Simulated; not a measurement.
# Se_N (−1) in a 72-atom cell of GaN (P6_3mc)

One charge state (−1) of a substitutional impurity in GaN (P6_3mc), run in a cell of 72 host atoms with 1 N taken out and 1 Se put in.

Main program and level: unnamed code; plane-wave PAW DFT, r2SCAN; relaxation and single points of a defect supercell at fixed charge in a uniform background.

## (1) Starting point

The cell holds 72 atoms: 36 Ga, 35 N and 1 Se. Cell: a = 9.550 Å, b = 9.550 Å, c = 10.368 Å, α = 90.0°, β = 90.0°, γ = 120.0°. It derives from GaN (space group P6_3mc). Nearest the centre at fractional (0.556, 0.444, 0.438): Se35 at 0.00 Å, Ga26 at 1.95 Å, Ga58 at 1.95 Å, Ga34 at 1.95 Å, Ga33 at 1.95 Å, N28 at 3.18 Å, N32 at 3.18 Å, N60 at 3.18 Å. The cell carries charge −1.

Coordinates:

```xyz
72
Lattice="9.5498 0.0000 0.0000 -4.7749 8.2704 0.0000 0.0000 0.0000 10.3677" Properties=species:S:1:pos:R:3 pbc="T T T"
Ga    1.5916    0.9189    2.5873
Ga    0.0000    1.8379    5.1792
N     1.5916    0.9189    4.5405
N     0.0000    1.8379    1.9486
Ga    1.5916    0.9189    7.7711
Ga    0.0000    1.8379   10.3630
N     1.5916    0.9189    9.7243
N     0.0000    1.8379    7.1324
Ga    0.0000    3.6757    2.5873
Ga   -1.5916    4.5947    5.1792
N     0.0000    3.6757    4.5405
N    -1.5916    4.5947    1.9486
Ga    0.0000    3.6757    7.7711
Ga   -1.5916    4.5947   10.3630
N     0.0000    3.6757    9.7243
N    -1.5916    4.5947    7.1324
Ga   -1.5916    6.4325    2.5873
Ga   -3.1833    7.3515    5.1792
N    -1.5916    6.4325    4.5405
N    -3.1833    7.3515    1.9486
Ga   -1.5916    6.4325    7.7711
Ga   -3.1833    7.3515   10.3630
N    -1.5916    6.4325    9.7243
N    -3.1833    7.3515    7.1324
Ga    4.7749    0.9189    2.5873
Ga    3.1833    1.8379    5.1792
N     4.7749    0.9189    4.5405
N     3.1833    1.8379    1.9486
Ga    4.7749    0.9189    7.7711
Ga    3.1833    1.8379   10.3630
N     4.7749    0.9189    9.7243
N     3.1833    1.8379    7.1324
Ga    3.1833    3.6757    2.5873
Ga    1.5916    4.5947    5.1792
Se    3.1833    3.6757    4.5405
N     1.5916    4.5947    1.9486
Ga    3.1833    3.6757    7.7711
Ga    1.5916    4.5947   10.3630
N     3.1833    3.6757    9.7243
N     1.5916    4.5947    7.1324
Ga    1.5916    6.4325    2.5873
Ga    0.0000    7.3515    5.1792
N     1.5916    6.4325    4.5405
N     0.0000    7.3515    1.9486
Ga    1.5916    6.4325    7.7711
Ga    0.0000    7.3515   10.3630
N     1.5916    6.4325    9.7243
N     0.0000    7.3515    7.1324
Ga    7.9582    0.9189    2.5873
Ga    6.3665    1.8379    5.1792
N     7.9582    0.9189    4.5405
N     6.3665    1.8379    1.9486
Ga    7.9582    0.9189    7.7711
Ga    6.3665    1.8379   10.3630
N     7.9582    0.9189    9.7243
N     6.3665    1.8379    7.1324
Ga    6.3665    3.6757    2.5873
Ga    4.7749    4.5947    5.1792
N     6.3665    3.6757    4.5405
N     4.7749    4.5947    1.9486
Ga    6.3665    3.6757    7.7711
Ga    4.7749    4.5947   10.3630
N     6.3665    3.6757    9.7243
N     4.7749    4.5947    7.1324
Ga    4.7749    6.4325    2.5873
Ga    3.1833    7.3515    5.1792
N     4.7749    6.4325    4.5405
N     3.1833    7.3515    1.9486
Ga    4.7749    6.4325    7.7711
Ga    3.1833    7.3515   10.3630
N     4.7749    6.4325    9.7243
N     3.1833    7.3515    7.1324
```

The host's dielectric constants go in as inputs: (5.83, 5.83, 6.02) for the electrons alone, (10.10, 10.10, 11.19) with the ions, computed on the host (DFPT, PBEsol, on the r2SCAN cell), and a cell off the functional's own equilibrium shifts the ionic part.

The cell's shortest repeat is 9.5 Å.

## (2) Relaxing the atoms, r2SCAN

Random displacements of about 0.05 Å break the site symmetry at the start, so that the relaxation can reach a distorted minimum if there is one. Forces are taken at one point at (¼, ¼, ¼). The cell holds 1 electron more than the neutral one, with a uniform background that keeps it neutral on the whole.

The input, qm1.relax/input.yaml:

```yaml
crystal:
  lattice:
    - [3.18327254, 0.0, 0.0]
    - [-1.59163627, 2.75679489, 0.0]
    - [0.0, 0.0, 5.18383161]
  atoms:
    - { symbol: Ga, position: [0.66666667, 0.33333333, 0.49910624] }
    - { symbol: Ga, position: [0.33333333, 0.66666667, 0.99910624] }
    - { symbol: "N", position: [0.66666667, 0.33333333, 0.87589376] }
    - { symbol: "N", position: [0.33333333, 0.66666667, 0.37589376] }
  supercell: [3, 3, 2]
  defects: [{ substitution: { at: 34, symbol: Se } }]
total_charge: -1
basis:
  ecutwfc: 500
  xc_grid: 2
hamiltonian:
  xc: r2scan
  pseudopotentials: { kind: paw, paw: { folder: soft_1 } }
kpoints:
  mp_grid: { grid: [1, 1, 1], shift: [0.25, 0.25, 0.25] }
scf:
  occupations: { method: fixed }
  max_iter: 100
output:
  forces: true
  charged_corrections: { epsilon: [5.83, 5.83, 6.02], static_epsilon: [10.1, 10.1, 11.19] }
relax:
  f_tol: 0.02
  max_steps: 80
  random_displacement: { amplitude: 0.05, seed: 8571 }
checkpoint:
  write: "../qm1.relax.run"
  compress: false
  write_wavefunctions: true
  write_every: 100000
```

On the command line:

```bash
> dft run input.yaml --threads 8 --pin off --max-ram 15073MiB --backend cpu --events-out ev --progress --plain --runs-dir out
```

Numbers of over 12 decimals in the logs are rounded to 6 here.

The log of the run:

```text
[... repeated set-up lines and file paths are left out, and long positions are rounded to six places ...]
Engine: dft, aarch64-unknown-linux-gnu
Pseudopotentials: kind: paw
Pseudopotential: Ga, paw, valence charge 13, recommended cutoff 500 eV (meta_gga), soft_1/Ga.paw
Pseudopotential: N, paw, valence charge 5, recommended cutoff 500 eV (meta_gga), soft_1/N.paw
Pseudopotential: Se, paw, valence charge 16, recommended cutoff 500 eV (meta_gga), soft_1/Se.paw
Functional definition: r2SCAN
  parameter k0 = 0.174
  parameter k1 = 0.065
  parameter a1 = 4.9479
  exchange = r2scan_x(k0 = k0, k1 = k1, a1 = a1)
  correlation = r2scan_c
Crystal: 72 atoms, lattice volume = 818.845 Å³
Basis set: ecut = 500 eV, 20899 PW (Γ), exchange–correlation on 144×144×160 points (8 copies of the dense FFT grid, shifted against one another)
Bands: 402, of which v1, the nominal top of the filled ones, is band 330 counted from 1 (329 counted from 0)
Symmetry: 1 space group operations
k-points: 1
Non-local potential: Ga, projectors of the file, l = 0: 2, l = 1: 2, l = 2: 3, l = 3: 1
Non-local potential: N, projectors of the file, l = 0: 2, l = 1: 2, l = 2: 1
Non-local potential: Se, projectors of the file, l = 0: 2, l = 1: 2, l = 2: 3, l = 3: 1
PAW form: soft (Blöchl's): semilocal exchange-correlation on the pseudo side does not see the compensation charge
PAW frozen core: Ga, regenerated for the run's functional (the file was generated under x = pbe(κ = 0.804, μ = 0.219515), c = pbe(β = 0.066725))
PAW frozen core: N, regenerated for the run's functional (the file was generated under x = pbe(κ = 0.804, μ = 0.219515), c = pbe(β = 0.066725))
PAW frozen core: Se, regenerated for the run's functional (the file was generated under x = pbe(κ = 0.804, μ = 0.219515), c = pbe(β = 0.066725))
PAW one-centre angular grid: Ga, 590 points (default); XC on 160 Gauss nodes
PAW one-centre angular grid: N, 302 points (default); XC on 160 Gauss nodes
PAW one-centre angular grid: Se, 590 points (default); XC on 160 Gauss nodes
Initial density: superposition of atomic densities (chi_scale 0.1, normalization cell, long waves kept (reshape's long-wave potential 0.05 eV rms))
Initial wavefunctions: pseudopotential atomic-orbital guess
Functional: x = r2scan, c = r2scan; τ floored in thin density (d = 2e-4 eV/Å³)
SCF iter   1: F=—  HF=-155434.414195 eV  |F-HF|=—  |Δ(HF+E_count)|=         —  Δρ=1.11e-1  dr2=8.77e1  dr2_τ=1.04e1  ethr=3.10e-3  ⟨swp⟩=4.0  Hψ=1077  notcnv=0  defer=69
preconditioner: auto → Resta (q_TF=auto, 2.632 Å⁻¹)  ε∞=4.5  [insulator: Δε(μ)=0.734 eV  Ē_g=17.803 eV  n_scr=242 (ndim 8)  ℏωp=33.1 eV  f_vac=0.000  ε∞_Penn≈4.5]
SCF iter   2: F=—  HF=-155417.016614 eV  |F-HF|=—  |Δ(HF+E_count)|=    1.74e1  Δρ=4.96e-2  dr2=1.15e1  dr2_τ=1.36e0  ethr=3.10e-3  ⟨swp⟩=3.0  Hψ=772  notcnv=0  defer=68
SCF iter   3: F=—  HF=-155418.407270 eV  |F-HF|=—  |Δ(HF+E_count)|=    1.39e0  Δρ=1.78e-2  dr2=1.88e0  dr2_τ=1.23e-1  ethr=1.74e-3  ⟨swp⟩=4.0  Hψ=789  notcnv=0  defer=68
SCF iter   4: F=—  HF=-155418.359324 eV  |F-HF|=—  |Δ(HF+E_count)|=   4.79e-2  Δρ=3.09e-3  dr2=6.74e-2  dr2_τ=4.39e-3  ethr=2.85e-4  ⟨swp⟩=3.0  Hψ=452  notcnv=0  defer=70
SCF iter   5: F=—  HF=-155418.396155 eV  |F-HF|=—  |Δ(HF+E_count)|=   3.68e-2  Δρ=2.39e-3  dr2=2.60e-2  dr2_τ=1.05e-3  ethr=1.02e-5  ⟨swp⟩=3.0  Hψ=671  notcnv=0  defer=70
SCF iter   6: F=—  HF=-155418.379689 eV  |F-HF|=—  |Δ(HF+E_count)|=   1.65e-2  Δρ=3.31e-4  dr2=1.12e-3  dr2_τ=4.43e-5  ethr=3.94e-6  ⟨swp⟩=2.0  Hψ=669  notcnv=0  defer=70
SCF iter   7: F=—  HF=-155418.380330 eV  |F-HF|=—  |Δ(HF+E_count)|=   6.41e-4  Δρ=1.32e-4  dr2=1.36e-4  dr2_τ=1.85e-5  ethr=1.70e-7  ⟨swp⟩=2.0  Hψ=734  notcnv=0  defer=69
SCF iter   8: F=—  HF=-155418.380326 eV  |F-HF|=—  |Δ(HF+E_count)|=   3.92e-6  Δρ=5.56e-5  dr2=2.39e-5  dr2_τ=1.38e-6  ethr=2.05e-8  ⟨swp⟩=2.0  Hψ=667  notcnv=0  defer=68
SCF iter   9: F=-155418.380333 eV  HF=-155418.380336 eV  |F-HF|=3.30e-6  |Δ(HF+E_count)|=   9.60e-6  Δρ=2.26e-5  dr2=4.46e-6  dr2_τ=3.36e-7  ethr=1.52e-9  ⟨swp⟩=4.0  Hψ=1394  notcnv=0
SCF 1 converged in 9 iterations: F = -155418.380333 eV  dr2 = 4.46e-6
  greatest PAW one-centre occupation: 1.000 electrons in one spin orbital (limit 2), on the Se atom at site 34 (counted from 0), in its partial waves of l = 2
relax step   1: F+E_penalty+E_count = -155418.38033274 eV  Δ(F+E_penalty+E_count) = +0.000e0 eV  max|allowed force component| = 1.269e1 eV/Å  Δτ_max = 0.0000 Å  (9 SCF iters, dr2 threshold 1.00e-5 eV, accepted)
[... the SCF cycles and remarks between the steps are left out from here to the last step ...]
relax step   2: F+E_penalty+E_count = -155424.65969588 eV  Δ(F+E_penalty+E_count) = -6.279e0 eV  max|allowed force component| = 4.222e0 eV/Å  Δτ_max = 0.1949 Å  (6 SCF iters, dr2 threshold 1.00e-4 eV, accepted)
relax step   3: F+E_penalty+E_count = -155426.77412891 eV  Δ(F+E_penalty+E_count) = -2.114e0 eV  max|allowed force component| = 1.193e0 eV/Å  Δτ_max = 0.2000 Å  (6 SCF iters, dr2 threshold 1.00e-4 eV, accepted)
relax step   4: F+E_penalty+E_count = -155426.91923489 eV  Δ(F+E_penalty+E_count) = -1.451e-1 eV  max|allowed force component| = 2.285e-1 eV/Å  Δτ_max = 0.0644 Å  (5 SCF iters, dr2 threshold 1.00e-4 eV, accepted)
relax step   5: F+E_penalty+E_count = -155426.92526011 eV  Δ(F+E_penalty+E_count) = -6.025e-3 eV  max|allowed force component| = 3.002e-2 eV/Å  Δτ_max = 0.0124 Å  (5 SCF iters, dr2 threshold 3.26e-6 eV, accepted)
SCF iter   1: F=—  HF=-155426.924857 eV  |F-HF|=—  |Δ(HF+E_count)|=         —  Δρ=1.56e-4  dr2=8.63e-5  dr2_τ=2.19e-4  ethr=1.73e-7  ⟨swp⟩=4.0  Hψ=909  notcnv=0  defer=70
SCF iter   2: F=—  HF=-155426.925437 eV  |F-HF|=—  |Δ(HF+E_count)|=   5.80e-4  Δρ=8.07e-5  dr2=1.99e-5  dr2_τ=3.40e-7  ethr=1.31e-8  ⟨swp⟩=2.0  Hψ=765  notcnv=0  defer=67
SCF iter   3: F=—  HF=-155426.925438 eV  |F-HF|=—  |Δ(HF+E_count)|=   9.80e-7  Δρ=1.42e-5  dr2=1.74e-6  dr2_τ=1.59e-7  ethr=3.02e-9  ⟨swp⟩=2.0  Hψ=665  notcnv=0  defer=67
SCF iter   4: F=—  HF=-155426.925439 eV  |F-HF|=—  |Δ(HF+E_count)|=   3.77e-7  Δρ=6.95e-6  dr2=3.22e-7  dr2_τ=4.93e-8  ethr=2.64e-10  ⟨swp⟩=2.0  Hψ=660  notcnv=0  defer=67
SCF iter   5: F=-155426.925439 eV  HF=-155426.925439 eV  |F-HF|=3.43e-9  |Δ(HF+E_count)|=   1.34e-8  Δρ=2.17e-6  dr2=3.43e-8  dr2_τ=1.57e-9  ethr=1.52e-11  ⟨swp⟩=4.0  Hψ=1355  notcnv=0
SCF 6 converged in 5 iterations: F = -155426.925439 eV  dr2 = 3.43e-8
relax step   6: F+E_penalty+E_count = -155426.92543860 eV  Δ(F+E_penalty+E_count) = -1.785e-4 eV  max|allowed force component| = 1.287e-2 eV/Å  Δτ_max = 0.0016 Å  (5 SCF iters, accepted)
NSCF: frozen V_eff on 1 k-points
the band table was solved once a step of the walk had ended and its energy, with any forces and stress, was formed, with the checks that follow a solve (1499 applications of the Hamiltonian). They found nothing against the state; [...]
iter 1 solved again at ethr=5.21e-12 eV; its pass at ethr=3.10e-3 eV (dr2=3.44e-8 eV) is discarded
SCF iter   1: F=—  HF=-155426.925439 eV  |F-HF|=—  |Δ(HF+E_count)|=         —  Δρ=2.17e-6  dr2=3.43e-8  dr2_τ=1.57e-9  ethr=5.21e-12  ⟨swp⟩=2.0  Hψ=1442  notcnv=0
SCF iter   2: F=-155426.925439 eV  HF=-155426.925439 eV  |F-HF|=2.88e-9  |Δ(HF+E_count)|=   2.42e-9  Δρ=1.30e-6  dr2=1.35e-8  dr2_τ=2.81e-10  ethr=5.20e-12  ⟨swp⟩=3.0  Hψ=1066  notcnv=0
SCF 7 converged in 2 iterations: F = -155426.925439 eV  dr2 = 1.35e-8
NSCF: frozen V_eff on 1 k-points
the band table was solved once a step of the walk had ended and its energy, with any forces and stress, was formed, with the checks that follow a solve (1122 applications of the Hamiltonian). They found nothing against the state; [...]
SCF converged after 2 iterations
Free energy (F): -155426.925439 eV
Harris-Foulkes:  -155426.925439 eV  (|F-HF|=2.88e-9)
Internal energy: -155426.925439 eV  (E = F + TS)
E sigma→0 (E₀):  -155426.925439 eV
Fermi energy:    13.498783 eV
--- Per-component energies (eV) ---
  E_band       = -757.075594
  E_kinetic    = 8688.741778
  E_local      = -52845.173039  (includes V_loc(G=0)·N_el)
  E_nonlocal   = -2300.750919
  E_hartree    = 33472.782743
  E_xc         = -4220.065089
  E_vxc        = -5093.950201  (∫ρ·V_xc dr)
  E_paw        = -79089.520664  (= ΣΔE_a)
  E_vpaw       = -16428.583577  (= ΣTr[D̂ρ^β])
  E_aug_tail   = 0.000938  (compensation charges beyond the density's cutoff)
  E_vtau       = 277.073955  (kinetic-family band-sum trace: ∫τ·v_τ [+ j·A + Jᵃ·Aᵃ] dr)
  E_ewald      = -59106.631306
  E_core_change = -26.309880  (= ΣΔE_core)
  E_smearing   = -0.000000  (= −TS)
  E_closure    = 0.000000  (closes the sum)
  E_deformation_potential = -18.352694  (in the stress; not in F)
  Σ components = -155426.925439   (vs F -155426.925439, Δ=0.00e0)
--- Forces (eV/Å), atoms counted from 1 ---
  atom   1  Ga     0.00066874     0.00010168     0.00023003
  atom   2  Ga     0.00046741     0.00058172    -0.00370455
  [... 23 atoms left out ...]
  atom  26  Ga    -0.00028284     0.01039872    -0.00309188
  [... 1 atom left out ...]
  atom  28  N      0.00072106     0.00001343     0.00556986
  [... 3 atoms left out ...]
  atom  32  N     -0.00052405    -0.00101362    -0.00052463
  atom  33  Ga    -0.00089296    -0.00127664    -0.01283753
  atom  34  Ga    -0.00069601    -0.00146246    -0.00193594
  atom  35  Se     0.00050616    -0.00364568     0.01004365
  atom  36  N      0.00098636     0.00073295     0.00372270
  [... 21 atoms left out ...]
  atom  58  Ga    -0.00006859    -0.00126350    -0.00009621
  [... 1 atom left out ...]
  atom  60  N      0.00064633     0.00006784     0.00292179
  [... 3 atoms left out ...]
  atom  64  N     -0.00236348    -0.00140726     0.00078764
  [... 8 atoms left out ...]
  max |Σ_I F_I| component: 4.50e-3 eV/Å
--- Charged-cell corrections in eV (Makov–Payne, q = -1.000 e, ε = [10.100, 10.100, 11.190]) ---
  F (periodic)     = -155426.925439  (uncorrected; the corrections below are reported, never added to it)
  E_corr1          = +0.209877  (monopole, q²α_M/2ε̄L, of the cell on which ε is isotropic)
  F Makov-Payne    = -155426.715562  (F + E_corr1; no measured alignment; for a localised charge, not one spread in a band: unchecked)
  no potential alignment in this run, which stands beside a crystal: run the host's input off dft write-host-input, and read the two finished runs by dft place-levels (neither reads a slab, a wire or a sheet, whose cell leaves a vacuum)
--- Band table (eV) ---
  k-point 0: bands = ["-37.9025", "-37.9012", "-37.8954", "-37.8901", [... 394 left out ...] "18.8712", "18.9941", "19.0509", "19.1744"]
--- Relaxed structure (6 steps of the walk, 6 accepted, 0 SCFs on fresh bases) ---
  F+E_penalty+E_count = -155426.92543860 eV   max|allowed force component| = 1.287e-2 eV/Å
  atoms:
    - { symbol: Ga, position: [0.221503, 0.109467, 0.248584] }
    - { symbol: Ga, position: [0.109796, 0.220804, 0.500671] }
    [... 23 atoms left out ...]
    - { symbol: Ga, position: [0.424047, 0.181858, 0.512810] }
    [... 1 atom left out ...]
    - { symbol: N, position: [0.441255, 0.215822, 0.181693] }
    [... 3 atoms left out ...]
    - { symbol: N, position: [0.441714, 0.217394, 0.695433] }
    - { symbol: Ga, position: [0.555644, 0.443741, 0.210549] }
    - { symbol: Ga, position: [0.423523, 0.574975, 0.512522] }
    - { symbol: Se, position: [0.556596, 0.444505, 0.435895] }
    - { symbol: N, position: [0.441569, 0.557885, 0.181633] }
    [... 21 atoms left out ...]
    - { symbol: Ga, position: [0.819434, 0.575813, 0.513042] }
    [... 1 atom left out ...]
    - { symbol: N, position: [0.783659, 0.558138, 0.181362] }
    [... 3 atoms left out ...]
    - { symbol: N, position: [0.781673, 0.557161, 0.695255] }
    [... 8 atoms left out ...]
```

Wall time 99 s (8 threads of Arm Neoverse V2, shared host); peak memory 2.9 GiB.

Relaxation path:

| step | energy less that of the first step (eV) | largest force component (eV/Å) |
| --- | --- | --- |
| 1 | 0.0000 | 12.6877 |
| 2 | -6.2794 | 4.2224 |
| 3 | -8.3938 | 1.1932 |
| 4 | -8.5389 | 0.2285 |
| 5 | -8.5449 | 0.0300 |
| 6 | -8.5451 | 0.0129 |

The atoms that moved most (Å, from the sites as typed, ahead of the random displacement, the mean shift of all atoms taken out):

| atom | dx | dy | dz | length |
| --- | --- | --- | --- | --- |
| Ga33 | 0.003 | -0.001 | -0.408 | 0.408 |
| Ga58 | 0.300 | 0.173 | 0.136 | 0.372 |
| Ga34 | -0.294 | 0.166 | 0.131 | 0.362 |
| Ga26 | -0.004 | -0.329 | 0.134 | 0.355 |
| N60 | 0.042 | 0.027 | -0.072 | 0.088 |
| N36 | -0.040 | 0.025 | -0.069 | 0.084 |
| N28 | -0.001 | -0.048 | -0.068 | 0.083 |
| N32 | -0.005 | -0.035 | 0.074 | 0.082 |

The largest force component ends at 0.0129 eV/Å, within the tolerance of 0.02 eV/Å. The energy fell by 8.55 eV, counted from the randomly displaced start.

Neighbours of Se35 at the end:

| atom | distance (Å) |
| --- | --- |
| Ga26 | 2.314 |
| Ga58 | 2.316 |
| Ga34 | 2.320 |
| Ga33 | 2.336 |
| N67 | 3.223 |
| N43 | 3.226 |
| N59 | 3.226 |
| N27 | 3.230 |
| N11 | 3.234 |
| N3 | 3.236 |
| N60 | 3.239 |
| N36 | 3.243 |
| N28 | 3.244 |
| Ga37 | 3.251 |
| N64 | 3.270 |
| N40 | 3.279 |

[end of part 1 of 2]

[Logs are printed without paths, hosts, clocks, repeated set-up lines and the standing remarks that a program may print on its own settings, such as how far it seeks lower states.]

[Hosts, paths, dates, database ids (printed as entryN), source tags and the programs' standing remarks are cut or masked in the printed files.]

[A defect's name tells the site on which it was built; relaxed atoms can leave that site.]

[For some hosts the program warned that the k-mesh of the response run may be too coarse for force constants and the static dielectric constant; such warnings are not shown here.]
